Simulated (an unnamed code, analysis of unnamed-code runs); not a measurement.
# Al2ZnS4 (Fd-3m), nudged elastic band: H transfer from S to S (q = +1)

Wanted: path and barrier of a jump of H in Al2ZnS4 (Fd-3m) at charge +1. The case: H transfer from S to S, in a cell of 56 host atoms with 1 H put in.

Method: plane-wave PAW DFT, HSE06; nudged elastic band between two relaxed defect structures at fixed charge in a uniform background, in the unnamed code.

In doubt: a hybrid run on one k-point, which bears on gaps, levels and energies.

## Step 1: The structure

The cell holds 57 atoms: 16 Al, 8 Zn, 32 S and 1 H. Its edges and angles: a = 9.974 Å, b = 9.974 Å, c = 9.974 Å, α = 90.0°, β = 90.0°, γ = 90.0°. It derives from Al2ZnS4 (space group Fd-3m). Nearest the centre at fractional (0.500, 0.616, 0.500): H57 at 0.28 Å, S26 at 1.64 Å, S56 at 1.64 Å, Al6 at 1.77 Å, Al12 at 1.77 Å, S33 at 2.83 Å, S51 at 2.83 Å, Al15 at 2.98 Å. The cell carries charge +1.

The cell's shortest repeat is 10.0 Å.

## Step 2: Relaxation of the start point, charge +1

A barrier is counted from a minimum, so both ends are relaxed first. Small random displacements break the symmetry of the ideal sites, so that the defect can distort if it gains by it. The charge of +1 is set by the electron count, and a uniform background keeps the cell neutral.

qp1.start/input.yaml reads:

```yaml
crystal:
  lattice:
    - [9.97404457, 0.0, 0.0]
    - [0.0, 9.97404457, 0.0]
    - [0.0, 0.0, 9.97404457]
  atoms:
    - { symbol: Al, position: [0.375, 0.375, 0.625] }
    - { symbol: Al, position: [0.375, 0.875, 0.125] }
    - { symbol: Al, position: [0.875, 0.375, 0.125] }
    - { symbol: Al, position: [0.875, 0.875, 0.625] }
    - { symbol: Al, position: [0.375, 0.125, 0.875] }
    - { symbol: Al, position: [0.375, 0.625, 0.375] }
    - { symbol: Al, position: [0.875, 0.125, 0.375] }
    - { symbol: Al, position: [0.875, 0.625, 0.875] }
    - { symbol: Al, position: [0.125, 0.125, 0.625] }
    - { symbol: Al, position: [0.125, 0.625, 0.125] }
    - { symbol: Al, position: [0.625, 0.125, 0.125] }
    - { symbol: Al, position: [0.625, 0.625, 0.625] }
    - { symbol: Al, position: [0.125, 0.375, 0.875] }
    - { symbol: Al, position: [0.125, 0.875, 0.375] }
    - { symbol: Al, position: [0.625, 0.375, 0.375] }
    - { symbol: Al, position: [0.625, 0.875, 0.875] }
    - { symbol: Zn, position: [0.25, 0.25, 0.25] }
    - { symbol: Zn, position: [0.25, 0.75, 0.75] }
    - { symbol: Zn, position: [0.75, 0.25, 0.75] }
    - { symbol: Zn, position: [0.75, 0.75, 0.25] }
    - { symbol: Zn, position: [0.0, 0.0, 0.0] }
    - { symbol: Zn, position: [0.0, 0.5, 0.5] }
    - { symbol: Zn, position: [0.5, 0.0, 0.5] }
    - { symbol: Zn, position: [0.5, 0.5, 0.0] }
    - { symbol: S, position: [0.38406687, 0.11593313, 0.11593313] }
    - { symbol: S, position: [0.38406687, 0.61593313, 0.61593313] }
    - { symbol: S, position: [0.88406687, 0.11593313, 0.61593313] }
    - { symbol: S, position: [0.88406687, 0.61593313, 0.11593313] }
    - { symbol: S, position: [0.36593313, 0.36593313, 0.86593313] }
    - { symbol: S, position: [0.36593313, 0.86593313, 0.36593313] }
    - { symbol: S, position: [0.86593313, 0.36593313, 0.36593313] }
    - { symbol: S, position: [0.86593313, 0.86593313, 0.86593313] }
    - { symbol: S, position: [0.38406687, 0.38406687, 0.38406687] }
    - { symbol: S, position: [0.38406687, 0.88406687, 0.88406687] }
    - { symbol: S, position: [0.88406687, 0.38406687, 0.88406687] }
    - { symbol: S, position: [0.88406687, 0.88406687, 0.38406687] }
    - { symbol: S, position: [0.36593313, 0.13406687, 0.63406687] }
    - { symbol: S, position: [0.36593313, 0.63406687, 0.13406687] }
    - { symbol: S, position: [0.86593313, 0.13406687, 0.13406687] }
    - { symbol: S, position: [0.86593313, 0.63406687, 0.63406687] }
    - { symbol: S, position: [0.13406687, 0.36593313, 0.63406687] }
    - { symbol: S, position: [0.13406687, 0.86593313, 0.13406687] }
    - { symbol: S, position: [0.63406687, 0.36593313, 0.13406687] }
    - { symbol: S, position: [0.63406687, 0.86593313, 0.63406687] }
    - { symbol: S, position: [0.13406687, 0.13406687, 0.86593313] }
    - { symbol: S, position: [0.13406687, 0.63406687, 0.36593313] }
    - { symbol: S, position: [0.63406687, 0.13406687, 0.36593313] }
    - { symbol: S, position: [0.63406687, 0.63406687, 0.86593313] }
    - { symbol: S, position: [0.11593313, 0.38406687, 0.11593313] }
    - { symbol: S, position: [0.11593313, 0.88406687, 0.61593313] }
    - { symbol: S, position: [0.61593313, 0.38406687, 0.61593313] }
    - { symbol: S, position: [0.61593313, 0.88406687, 0.11593313] }
    - { symbol: S, position: [0.11593313, 0.11593313, 0.38406687] }
    - { symbol: S, position: [0.11593313, 0.61593313, 0.88406687] }
    - { symbol: S, position: [0.61593313, 0.11593313, 0.88406687] }
    - { symbol: S, position: [0.61593313, 0.61593313, 0.38406687] }
    - { symbol: H, position: [0.480459, 0.615625, 0.519541] }
total_charge: 1
basis:
  ecutwfc: 420
  xc_grid: 2
hamiltonian:
  xc: hse06
kpoints:
  mp_grid: { grid: [1, 1, 1], shift: [0.25, 0.25, 0.25] }
scf:
  occupations: { method: fixed }
  max_iter: 150
output:
  forces: true
relax:
  f_tol: 0.02
  max_steps: 70
  random_displacement: { amplitude: 0.03, seed: 4437 }
```

Started as:

```console
$ dft run input.yaml --threads 32 --pin off --max-ram 131891MiB --backend cuda --events-out ev --progress --plain --runs-dir out
```

The log of the run:

```text
Warning: kpoints.mp_grid.shift: disabling space-group detection — at a shift other than 0 and half a step a hybrid functional's run that is held to the crystal's symmetry can end above its lowest stat [...]
[...]
exact exchange: scf.exx.singularity resolves to wigner_seitz, which cuts the screened interaction at the faces of the exchange supercell's Wigner-Seitz cell, so that each pair interacts once, at the s [...]
Engine: dft, aarch64-unknown-linux-gnu
[...]
Pseudopotential: Al, paw, valence charge 3, recommended cutoff 420 eV (normal), Al.paw
Pseudopotential: Zn, paw, valence charge 12, recommended cutoff 420 eV (normal), Zn.paw
Pseudopotential: S, paw, valence charge 6, recommended cutoff 420 eV (normal), S.paw
Pseudopotential: H, paw, valence charge 1, recommended cutoff 420 eV (normal), H.paw
Functional definition: HSE06
[...]
Crystal: 57 atoms, lattice volume = 992.234 Å³
[...]
Bands: 225, of which v1, the nominal top of the filled ones, is band 168 counted from 1 (167 counted from 0)
[...]
k-points: 1
[...]
SCF 1 converged in 11 iterations: F = -64095.696887 eV  dr2 = 5.00e-8
[...]
SCF 4 converged in 9 iterations: F = -64124.793226 eV  dr2 = 7.75e-5
[...]
hybrid outer 1: dexx = +4.849e-1 eV, tail = 2.06e-3 eV
[...]
relax step  10: F+E_penalty+E_count = -64125.77401592 eV  Δ(F+E_penalty+E_count) = -2.336e-2 eV  max|allowed force component| = 2.337e-1 eV/Å  Δτ_max = 0.2000 Å  (13 SCF iters, dr2 threshold 8.62e-6 e [...]
[...]
SCF 31 converged in 2 iterations: F = -64125.790484 eV  dr2 = 1.08e-9
[...]
hybrid outer 2: dexx = +4.553e-6 eV, tail = 1.05e-7 eV, Δε = 3.60e-4 eV (about 1.49e-5 eV left of the loop's levels), ΔF = 2.20e-2 eV/Å (tail 5.83e-3)
[...]
```

It took 40 s on 1 × NVIDIA GB200 with 32 threads of Arm Neoverse V2, shared host; peak memory 2.3 GiB; 2.3 min of CPU time.

The steps of the relaxation:

| step | energy less that of the first step (eV) | largest force component (eV/Å) |
| --- | --- | --- |
| 1 | 0.0000 | 3.0763 |
| 2 | -1.2324 | 1.2057 |
| 3 | -1.5851 | 0.5566 |
| 4 | -1.7468 | 0.5999 |
| 5 | -1.8456 | 0.5692 |
| 6 | -1.9155 | 0.4151 |
| 7 | -1.9896 | 0.4879 |
| 8 | -2.0915 | 0.6518 |
| 9 | -2.1739 | 0.2460 |
| 10 | -2.1973 | 0.2337 |
| 11 | -2.2076 | 0.2177 |
| 12 | -2.2138 | 0.0553 |
| 13 | -2.2138 | 0.0551 |
| 14 | -2.2138 | 0.0407 |
| 15 | -2.2151 | 0.0054 |

Relaxation step 14 was tried and not accepted.

The atoms that moved most (Å, from the sites as typed, ahead of the random displacement, the mean shift of all atoms taken out):

| atom | dx | dy | dz | length |
| --- | --- | --- | --- | --- |
| H57 | -0.200 | 0.785 | 1.263 | 1.500 |
| Al12 | 0.375 | -0.089 | -0.064 | 0.391 |
| S26 | -0.307 | 0.014 | -0.039 | 0.310 |
| Zn18 | -0.183 | 0.114 | 0.110 | 0.242 |
| S40 | 0.202 | 0.008 | 0.001 | 0.202 |
| Zn22 | 0.052 | -0.077 | -0.087 | 0.128 |
| Al1 | 0.032 | -0.100 | -0.008 | 0.105 |
| Al6 | -0.021 | -0.008 | -0.097 | 0.099 |

Neighbours of H57 at the end:

| atom | distance (Å) |
| --- | --- |
| S26 | 1.359 |
| Al12 | 2.180 |
| S44 | 2.396 |
| Zn18 | 2.639 |
| S48 | 2.807 |
| Al6 | 3.016 |
| S56 | 3.102 |
| S34 | 3.107 |

Read from the output:

- free energy: -64125.7918 eV
- r.m.s. move of the farther half of the atoms: 0.03089 Å
- largest move from the ideal geometry of this structure, a common shift of the far atoms taken out: 1.521 Å

The relaxation gained 2.215 eV and ended with a largest force component of 0.0054 eV/Å.

## Step 3: Relaxation of the end point, charge +1

The end point is relaxed in the same cell and settings, so that the two energies compare. Atoms more than 3.2 Å from the middle of the hop start where the first relaxation left them, the nearer ones on or close to their ideal places, with small random displacements.

qp1.end/input.yaml reads:

```yaml
crystal:
  lattice:
    - [9.97404457, 0.0, 0.0]
    - [0.0, 9.97404457, 0.0]
    - [0.0, 0.0, 9.97404457]
  atoms:
    - { symbol: Al, position: [0.375, 0.375, 0.625] }
    - { symbol: Al, position: [0.37479871, 0.87590099, 0.12431818] }
[... 3 atom lines left out ...]
    - { symbol: Al, position: [0.375, 0.625, 0.375] }
[... 5 atom lines left out ...]
    - { symbol: Al, position: [0.625, 0.625, 0.625] }
[... 2 atom lines left out ...]
    - { symbol: Al, position: [0.625, 0.375, 0.375] }
[... 4 atom lines left out ...]
    - { symbol: Zn, position: [0.74871428, 0.75200459, 0.25202338] }
[... 5 atom lines left out ...]
    - { symbol: S, position: [0.38406687, 0.61593313, 0.61593313] }
[... 3 atom lines left out ...]
    - { symbol: S, position: [0.36593313, 0.86593313, 0.36593313] }
[... 2 atom lines left out ...]
    - { symbol: S, position: [0.38406687, 0.38406687, 0.38406687] }
[... 10 atom lines left out ...]
    - { symbol: S, position: [0.63406687, 0.86593313, 0.63406687] }
[... 6 atom lines left out ...]
    - { symbol: S, position: [0.61593313, 0.38406687, 0.61593313] }
[... 4 atom lines left out ...]
    - { symbol: S, position: [0.61593313, 0.61593313, 0.38406687] }
    - { symbol: H, position: [0.519541, 0.615625, 0.480459] }
total_charge: 1
basis:
  ecutwfc: 420
  xc_grid: 2
hamiltonian:
  xc: hse06
kpoints:
  mp_grid: { grid: [1, 1, 1], shift: [0.25, 0.25, 0.25] }
scf:
  occupations: { method: fixed }
  max_iter: 150
output:
  forces: true
relax:
  f_tol: 0.02
  max_steps: 70
  random_displacement: { amplitude: 0.01, seed: 4437 }
```

The log of the run:

```text
[...]
Crystal: 57 atoms, lattice volume = 992.234 Å³
[...]
k-points: 1
[...]
SCF 1 converged in 11 iterations: F = -64095.868629 eV  dr2 = 4.94e-8
[...]
hybrid outer 1: dexx = +3.898e0 eV, tail = 1.62e-2 eV
[...]
relax step   2: F+E_penalty+E_count = -64124.83867986 eV  Δ(F+E_penalty+E_count) = -1.052e0 eV  max|allowed force component| = 9.779e-1 eV/Å  Δτ_max = 0.1881 Å  (15 SCF iters, dr2 threshold 1.00e-4 eV [...]
[...]
relax step   8: F+E_penalty+E_count = -64125.51407949 eV  Δ(F+E_penalty+E_count) = -6.156e-2 eV  max|allowed force component| = 2.966e-1 eV/Å  Δτ_max = 0.1942 Å  (12 SCF iters, dr2 threshold 2.05e-5 e [...]
[...]
relax step  15: F+E_penalty+E_count = -64125.79151749 eV  Δ(F+E_penalty+E_count) = -1.956e-3 eV  max|allowed force component| = 1.870e-2 eV/Å  Δτ_max = 0.0350 Å  (18 SCF iters, accepted)
[...]
```

The job ended after 34 s (1 × NVIDIA GB200 with 32 threads; peak memory 2.3 GiB; 2.3 min of CPU time).

Step by step:

| step | energy less that of the first step (eV) | largest force component (eV/Å) |
| --- | --- | --- |
| 1 | 0.0000 | 2.6106 |
| 2 | -1.0521 | 0.9779 |
| 3 | -1.1903 | 0.8020 |
| 4 | -1.3526 | 0.6003 |
| 5 | -1.4616 | 0.5896 |
| 6 | -1.5694 | 0.4046 |
| 7 | -1.6659 | 0.2408 |
| 8 | -1.7275 | 0.2966 |
| 9 | -1.7900 | 0.3406 |
| 10 | -1.8692 | 0.6585 |
| 11 | -1.9493 | 0.5960 |
| 12 | -1.9870 | 0.2412 |
| 13 | -1.9984 | 0.1317 |
| 14 | -2.0030 | 0.0496 |
| 15 | -2.0049 | 0.0187 |

The atoms that moved most (Å, from the sites as typed, ahead of the random displacement, the mean shift of all atoms taken out):

| atom | dx | dy | dz | length |
| --- | --- | --- | --- | --- |
| H57 | 1.247 | 0.806 | -0.205 | 1.499 |
| Al12 | -0.062 | -0.084 | 0.376 | 0.390 |
| S56 | -0.038 | 0.022 | -0.308 | 0.311 |
| S40 | -0.288 | -0.043 | -0.005 | 0.291 |
| S48 | -0.012 | 0.018 | 0.271 | 0.272 |
| Zn18 | 0.186 | -0.124 | -0.142 | 0.265 |
| Zn20 | 0.125 | 0.100 | -0.204 | 0.260 |
| Zn24 | -0.102 | -0.059 | 0.080 | 0.142 |

Neighbours of H57 at the end:

| atom | distance (Å) |
| --- | --- |
| S56 | 1.359 |
| Al12 | 2.189 |
| S44 | 2.387 |
| Zn20 | 2.640 |
| S40 | 2.825 |
| Al6 | 3.004 |
| S26 | 3.094 |
| S36 | 3.110 |

Read from the output:

```yaml
free_energy: -64125.7915 eV
r_m_s_move_of_the_farther_half_of_the_atoms: 0.03340 Å
largest_move_from_the_ideal_geometry_of_this_structure_a_common_shift_of_the_far_atoms_taken_out: 1.516 Å
```

The relaxation gained 2.005 eV and ended with a largest force component of 0.019 eV/Å. The end lies within 1 meV of the start.

## Step 4: Nudged elastic band, charge +1

3 movable images are laid between the ends on a pair-potential path, which keeps atoms from colliding in the first guess. Each image feels the true force across the path and a spring force along it. The highest image is set to climb to the top of the path.

This step: plane-wave PAW DFT, HSE06; nudged elastic band between two relaxed defect structures at fixed charge in a uniform background.

qp1.neb/input.yaml reads:

```yaml
crystal:
  lattice:
    - [9.97404457, 0.0, 0.0]
    - [0.0, 9.97404457, 0.0]
    - [0.0, 0.0, 9.97404457]
  atoms:
    - { symbol: Al, position: [0.37836737, 0.3655787, 0.62452796] }
    - { symbol: Al, position: [0.3750743, 0.87471477, 0.12263214] }
    - { symbol: Al, position: [0.87509988, 0.37364303, 0.12301755] }
    - { symbol: Al, position: [0.87712145, 0.8792154, 0.62345158] }
    - { symbol: Al, position: [0.37525251, 0.12361586, 0.87390857] }
    - { symbol: Al, position: [0.37299814, 0.62475001, 0.36563074] }
    - { symbol: Al, position: [0.87481591, 0.12439868, 0.37245155] }
    - { symbol: Al, position: [0.87607977, 0.62456988, 0.87835831] }
    - { symbol: Al, position: [0.12515306, 0.12648359, 0.62240754] }
    - { symbol: Al, position: [0.12394343, 0.62413508, 0.12429642] }
    - { symbol: Al, position: [0.62513085, 0.12340414, 0.12255747] }
    - { symbol: Al, position: [0.66273834, 0.61667766, 0.61895478] }
    - { symbol: Al, position: [0.12541917, 0.37232704, 0.87485675] }
    - { symbol: Al, position: [0.12456226, 0.87623612, 0.3707226] }
    - { symbol: Al, position: [0.62408047, 0.37307324, 0.37115692] }
    - { symbol: Al, position: [0.62690843, 0.87339764, 0.87285708] }
    - { symbol: Zn, position: [0.25091864, 0.24990266, 0.24883186] }
    - { symbol: Zn, position: [0.23181687, 0.76199098, 0.76137694] }
    - { symbol: Zn, position: [0.75048573, 0.24960221, 0.75124468] }
    - { symbol: Zn, position: [0.74898988, 0.75081837, 0.25033733] }
    - { symbol: Zn, position: [-0.00050409, -9.467e-05, -0.00192594] }
    - { symbol: Zn, position: [0.00534426, 0.49284349, 0.49156996] }
    - { symbol: Zn, position: [0.50183215, -0.00353603, 0.49549712] }
    - { symbol: Zn, position: [0.50184676, 0.49753832, -0.00450477] }
    - { symbol: S, position: [0.38489357, 0.11485379, 0.11377785] }
    - { symbol: S, position: [0.35341085, 0.61795771, 0.61235255] }
    - { symbol: S, position: [0.88335669, 0.11765398, 0.61333546] }
    - { symbol: S, position: [0.8822542, 0.61443602, 0.11630223] }
    - { symbol: S, position: [0.36602061, 0.36399045, 0.86222197] }
    - { symbol: S, position: [0.36490094, 0.86351194, 0.36260676] }
    - { symbol: S, position: [0.86407406, 0.36412636, 0.36280916] }
    - { symbol: S, position: [0.8660873, 0.86419444, 0.86284338] }
    - { symbol: S, position: [0.38465879, 0.38594669, 0.38550882] }
    - { symbol: S, position: [0.3853338, 0.88362736, 0.88267519] }
    - { symbol: S, position: [0.88556025, 0.38462272, 0.88325337] }
    - { symbol: S, position: [0.8847431, 0.88464425, 0.38368337] }
    - { symbol: S, position: [0.36785688, 0.1302636, 0.63249412] }
    - { symbol: S, position: [0.36711499, 0.63348298, 0.12960371] }
    - { symbol: S, position: [0.86513737, 0.13376321, 0.13255846] }
    - { symbol: S, position: [0.88633794, 0.63548018, 0.6344607] }
    - { symbol: S, position: [0.13843937, 0.36563768, 0.63328011] }
    - { symbol: S, position: [0.13495805, 0.86487418, 0.13195161] }
    - { symbol: S, position: [0.63470657, 0.36450914, 0.13228174] }
    - { symbol: S, position: [0.63553457, 0.85874325, 0.63165769] }
    - { symbol: S, position: [0.13530099, 0.13377145, 0.86293722] }
    - { symbol: S, position: [0.13440724, 0.63485358, 0.36118018] }
    - { symbol: S, position: [0.63459359, 0.13373292, 0.36330576] }
    - { symbol: S, position: [0.63590053, 0.63240802, 0.85744445] }
    - { symbol: S, position: [0.11555723, 0.38369192, 0.11421909] }
    - { symbol: S, position: [0.11420591, 0.88910122, 0.61204509] }
    - { symbol: S, position: [0.61619655, 0.38630863, 0.61382928] }
    - { symbol: S, position: [0.61503794, 0.88246682, 0.11259129] }
    - { symbol: S, position: [0.11525822, 0.11572635, 0.38249873] }
    - { symbol: S, position: [0.11367394, 0.61320811, 0.88763548] }
    - { symbol: S, position: [0.61513777, 0.1130901, 0.88194983] }
    - { symbol: S, position: [0.61376339, 0.61477772, 0.38792788] }
    - { symbol: H, position: [0.4605119, 0.69492897, 0.64645273] }
total_charge: 1
basis:
  ecutwfc: 420
  xc_grid: 2
hamiltonian:
  xc: hse06
kpoints:
  mp_grid: { grid: [1, 1, 1], shift: [0.25, 0.25, 0.25] }
scf:
  occupations: { method: fixed }
  max_iter: 150
output:
  forces: true
neb:
  images: 3
  f_tol: 0.06
  climbing: true
  initial_path: idpp
  max_iterations: 45
  order_check: false
  final_atoms:
    - { symbol: Al, position: [0.3730377, 0.37338325, 0.62214642] }
    - { symbol: Al, position: [0.3725885, 0.87658061, 0.12259843] }
[... 3 atom lines left out ...]
    - { symbol: Al, position: [0.36746771, 0.62498436, 0.37094154] }
[... 5 atom lines left out ...]
    - { symbol: Al, position: [0.62081944, 0.61682381, 0.66094343] }
[... 2 atom lines left out ...]
    - { symbol: Al, position: [0.62646085, 0.36550636, 0.37659183] }
[... 4 atom lines left out ...]
    - { symbol: Zn, position: [0.76334264, 0.76232152, 0.2297982] }
[... 5 atom lines left out ...]
    - { symbol: S, position: [0.38987952, 0.61497866, 0.61177253] }
[... 3 atom lines left out ...]
    - { symbol: S, position: [0.36443723, 0.86375645, 0.36293168] }
[... 2 atom lines left out ...]
    - { symbol: S, position: [0.38756966, 0.38624474, 0.38262443] }
[... 10 atom lines left out ...]
    - { symbol: S, position: [0.63356902, 0.85891645, 0.63359994] }
[... 6 atom lines left out ...]
    - { symbol: S, position: [0.6157919, 0.38640911, 0.61434347] }
[... 4 atom lines left out ...]
    - { symbol: S, position: [0.61415132, 0.61841659, 0.35147959] }
    - { symbol: H, position: [0.64665811, 0.6967306, 0.45812028] }
```

The log of the run:

```text
Warning: neb: disabling space-group detection — the band's intermediate images generally break the endpoint symmetry, so the full k-mesh is solved, and no spatial operation symmetrises the density, ex [...]
[...]
Crystal: 57 atoms, lattice volume = 992.234 Å³
Basis set: ecut = 420 eV, 19381 PW (Γ), exchange–correlation on 144×144×144 points (8 copies of the dense FFT grid, shifted against one another)
Bands: 225, of which v1, the nominal top of the filled ones, is band 168 counted from 1 (167 counted from 0)
[...]
k-points: 1
[...]
SCF 1 converged in 11 iterations: F = -64097.722565 eV  dr2 = 9.84e-8
[...]
hybrid outer 1: dexx = +1.537e-1 eV, tail = 3.27e-4 eV
[...]
SCF 76 converged in 6 iterations: F = -64125.023269 eV  dr2 = 3.96e-9
[...]
```

Run time: 54 s. Hardware: 1 × NVIDIA GB200 with 32 threads; peak memory 3.2 GiB; 5 min of CPU time.

Images along the path:

| image | path (Å) | energy (eV) | H57: x, y, z (Å) |
| --- | --- | --- | --- |
| 0 | 0.000 | 0.0000 | 4.593, 6.931, 6.448 |
| 1 | 0.892 | 0.2920 | 4.678, 6.804, 5.610 |
| 2 | 1.783 | 0.7670 | 5.005, 6.441, 4.981 |
| 3 | 2.664 | 0.2940 | 5.627, 6.802, 4.658 |
| 4 | 3.545 | 0.0000 | 6.450, 6.949, 4.569 |

Numbers from this step:

```
free energy      : -64125.0249 eV
barrier forward  : 0.7669 eV
barrier backward : 0.7666 eV
end less start   : 2.88e-4 eV
hop length       : 2.641 Å
```

Track of the atom that was set to move:

| image | x (Å) | y (Å) | z (Å) | nearest neighbour | distance (Å) |
| --- | --- | --- | --- | --- | --- |
| 0 | 4.593 | 6.931 | 6.448 | S | 1.359 |
| 1 | 4.678 | 6.804 | 5.61 | S | 1.361 |
| 2 | 5.005 | 6.441 | 4.981 | S | 1.63 |
| 3 | 5.627 | 6.802 | 4.658 | S | 1.361 |
| 4 | 6.45 | 6.949 | 4.569 | S | 1.359 |

The band met its tolerance of 0.06 eV/Å after 10 iterations, with image 2 on top (the start counts as 0). H57, which moves farthest between the ends, has 1 S at 1.36 Å nearest at the start and 2 S at 1.63 Å at the top.

(Part 1 of 2 ends here.)

[Logs are printed without paths, hosts, clocks, repeated set-up lines and the standing remarks that a program may print on its own settings, such as how far it seeks lower states.]

[Hosts, paths, dates, database ids (printed as entryN), source tags and the programs' standing remarks are cut or masked in the printed files.]
